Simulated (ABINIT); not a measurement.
# AgBr (Fm-3m): G0W0 with and without spin-orbit coupling, part 2 of 2

Is the spin-orbit change of the gap of AgBr (Fm-3m) the same in DFT and in GW?

ABINIT 10.8.3; PBE and many-body steps on it, plane waves. Known limits of the many-body steps: not at the basis limit; screening head approximate; d shell near the gap, gap tends to lie low; no spin-orbit coupling in some runs; coarse k mesh.

So far. Step 4 (Scalar-relativistic): The gap on the mesh goes from 0.67 eV to 1.56 eV, a correction of +0.89 eV. Step 5 (Empty states on the mesh, 4×4×4 mesh, 120 bands): On this mesh the gap is 0.588 eV.

The database entry behind the starting cell differs from later determinations by our own check (about 0.6 % short of the room-temperature cell), so it need not match the best structure at ambient conditions.

**7. With spin-orbit coupling**

This step: G0W0 on PBE with spin-orbit coupling, plane waves, norm-conserving pseudopotentials.

run.abi

```
acell 3*1.0 Angstrom
rprim 
  -0.000000000000 2.870150000000 2.870150000000
  2.870150000000 0.000000000000 2.870150000000
  2.870150000000 2.870150000000 0.000000000000
ntypat 2
znucl 47 35
natom 2
typat 1 2
xred 
  0.000000000000 0.000000000000 0.000000000000
  0.500000000000 0.500000000000 0.500000000000
pp_dirpath "pseudos"
pseudos "Ag.upf, Br.upf"
ecut 37
nspinor 2
ngkpt 4 4 4
nshiftk 1
shiftk 0 0 0
kptopt 1
chksymbreak 0
istwfk *1
occopt 1
irdwfk 1
optdriver 4
nband 110
gwcalctyp 0
ecutsigx 37
symsigma 0
nkptgw 2
kptgw 
  0.5000000000 0.0000000000 0.0000000000
  0.0000000000 0.0000000000 0.0000000000
bdgw 
  23 30
  23 32
ecuteps 4.4
irdscr 1
ppmodel 1
indata_prefix "in"
outdata_prefix "out"
tmpdata_prefix "tmp"
```

Command:

```
> OMP_NUM_THREADS=1 mpirun -n 8 abinit run.abi > log
```

Numbers of over 12 decimals in the logs are rounded to 6 here.

The program printed:

```text
.Version 10.8.3 of ABINIT. v10.8.2 released Aug 2026.

 Symmetries : space group Fm -3 m (#225); Bravais cF (face-center cubic)
[... echo of the input left out ...]
== DATASET  1 ==================================================================
-   mpi_nproc: 8, omp_nthreads: 1 (-1 if OMP is not activated)

--- !DatasetInfo
iteration_state: {dtset: 1, }
dimensions: {natom: 2, nkpt: 8, mband: 110, nsppol: 1, nspinor: 2, nspden: 1, mpw: 3479, }
cutoff_energies: {ecut:  37.0, pawecutdg:  -1.0, }
electrons: {nelect:   2.60000000E+01, charge:   0.00000000E+00, occopt:   1.00000000E+00, tsmear:   1.00000000E-02, }

 SIGMA: Calculation of the GW corrections

 Based on a program developped by R.W. Godby, V. Olevano, G. Onida, and L. Reining.
 Incorporated in ABINIT by V. Olevano, G.-M. Rignanese, and M. Torrent.
.Using double precision arithmetic ; gwpc =  8

[... cell and pseudopotentials left out ...]
--------------------------------------------------------------------------------

 ==== K-mesh for the wavefunctions ====
 Number of points in the irreducible wedge :     8
[... list of points left out ...]
 Together with 48 symmetry operations and time-reversal symmetry
 yields    64 points in the full Brillouin Zone.

 ==== Q-mesh for screening function ====
 Number of points in the irreducible wedge :     8
[... list of points left out ...]
 Together with 48 symmetry operations and time-reversal symmetry
 yields    64 points in the full Brillouin Zone.

 vcoul_init : cutoff-mode = AUXILIARY_FUNCTION
 q-points for optical limit:   1
     1)      0.000010    0.000020    0.000030
 setmesh: FFT mesh size selected  =    45x   45x   45
          total number of points  =        91125

 Number of electrons calculated from density =   26.0000; Expected =   26.0000
[...]
number of omega for Sigma on real axis              0
 max omega for Sigma on real axis  [eV]           0.00
 zcut for avoiding poles [eV]                     0.10

 EPSILON^-1 parameters (SCR file):
 dimension of the eps^-1 matrix on file            137
 dimension of the eps^-1 matrix used               137
 number of plane-waves for wavefunctions          3479
 number of bands                                   110
 number of q-points in IBZ                           8
 number of frequencies                               2
 number of real frequencies                          1
 number of imag frequencies                          1

 matrix elements of self-energy operator (all in [eV])

 Perturbative Calculation

--- !SelfEnergy_ee
iteration_state: {dtset: 1, }
kpoint     : [   0.500,    0.000,    0.000, ]
spin       : 1
KS_gap     :    3.644
QP_gap     :    4.312
Delta_QP_KS:    0.668
data: !SigmaeeData |
     Band     E0 <VxcDFT>   SigX SigC(E0)      Z dSigC/dE  Sig(E)    E-E0       E
       23   4.847 -20.174 -24.532   3.932   0.798  -0.252 -20.514  -0.340   4.507
       24   4.847 -20.174 -24.532   3.932   0.798  -0.252 -20.514  -0.340   4.507
       25   4.992 -19.541 -23.691   3.719   0.800  -0.249 -19.886  -0.345   4.647
[...]
--- !SelfEnergy_ee
iteration_state: {dtset: 1, }
kpoint     : [   0.000,    0.000,    0.000, ]
spin       : 1
KS_gap     :    2.426
QP_gap     :    3.485
Delta_QP_KS:    1.059
data: !SigmaeeData |
     Band     E0 <VxcDFT>   SigX SigC(E0)      Z dSigC/dE  Sig(E)    E-E0       E
[...]
31  14.804 -11.395  -6.514  -4.022   0.818  -0.222 -10.692   0.703  15.508
       32  14.804 -11.395  -6.515  -4.021   0.818  -0.222 -10.692   0.703  15.507

== END DATASET(S) ==============================================================
================================================================================

 -outvars: echo values of variables after computation  --------
           etotal      0.0000000000E+00
            nband         110
             nkpt           8
          spgroup         225
 [... the other variables as echoed above ...]

 Calculation completed.
```

The job ended after 49 s (8 MPI ranks of Arm Neoverse V2, shared host; peak memory 2.4 GiB).

This step gave:

* G0W0 gap on the points computed: 1.473 eV
* starting gap on the mesh: 0.5878 eV
* k of the valence top: 0.5, 0, 0
* k of the conduction bottom: 0, 0, 0
* Z at the valence top: 0.8
* Z at the conduction bottom: 0.827
* least direct G0W0 gap on the computed points: 3.48 eV

Against G0W0 in ABINIT (4×4×4 mesh, 55 bands, screening to 119.7 eV, Godby-Needs plasmon pole), the gap moves by −0.088 eV.

**8. Side by side**

Times are wall times on 8 MPI ranks of Arm Neoverse V2, shared host, good to a factor of about two. A run's time includes the screening step that it read.

| run | mesh | bands | screening cutoff (eV) | DFT gap (eV) | gap on the mesh (eV) | direct (eV) | ε∞ used | time |
| --- | --- | --- | --- | --- | --- | --- | --- | --- |
| scalar-relativistic | 4×4×4 | 55 | 119.7 | 0.672 | 1.561 | 3.661 | 6.80 | 8.6 s |
| with spin-orbit coupling | 4×4×4 | 110 | 119.7 | 0.588 | 1.473 | 3.480 | 6.86 | 89 s |

**9. Results**

- scalar-relativistic: 1.561 eV
- with spin-orbit coupling: 1.473 eV
- known limits: not at the basis limit; screening head approximate; d shell near the gap, gap tends to lie low; no spin-orbit coupling in some runs; coarse k mesh

What this shows: With spin-orbit coupling: −0.088 eV against scalar-relativistic, −0.084 eV of it in the start. Bands and cutoff are finite, so the gap is not at the basis limit. The miss can reach some tenths of an eV and take either sign; the mesh is an error of its own. In the G0W0 runs levels were corrected at 2 k points alone, so a gap called «on the mesh» is the least over those, and an edge elsewhere would be missed. The 4×4×4 mesh is coarse for this cell, which bears on the long-range parts of exchange and screening. The long-wavelength limit of the screening leaves out the non-local commutator, which shifts ε∞. A d shell, filled or nearly so, lies near the gap. One-shot GW converges very slowly in bands there, not always from below, and on a semilocal start the gap tends to come out low; starts rich in exact exchange can overshoot instead.

[Paths, hosts, dates, memory and timing lines, banners, echoed tables and standing remarks are left out of the program output.]

[Logs are printed without paths, hosts, clocks, repeated set-up lines and the standing remarks that a program may print on its own settings, such as how far it seeks lower states.]

[Runs of the session that timed out or met a known fault of the program may be left out.]

[Hosts, paths, dates, database ids (printed as entryN), source tags and the programs' standing remarks are cut or masked in the printed files.]

[G0W0 gaps are taken among the corrected bands and points alone; a level outside them can change the order at an edge.]

[Where the unnamed code stands beside ABINIT at settings called matched, ABINIT's density can come from a denser mesh and the files from another edition; pairs whose starting gaps differed by over 0.03 eV were left out, so agreement reads better than it is.]
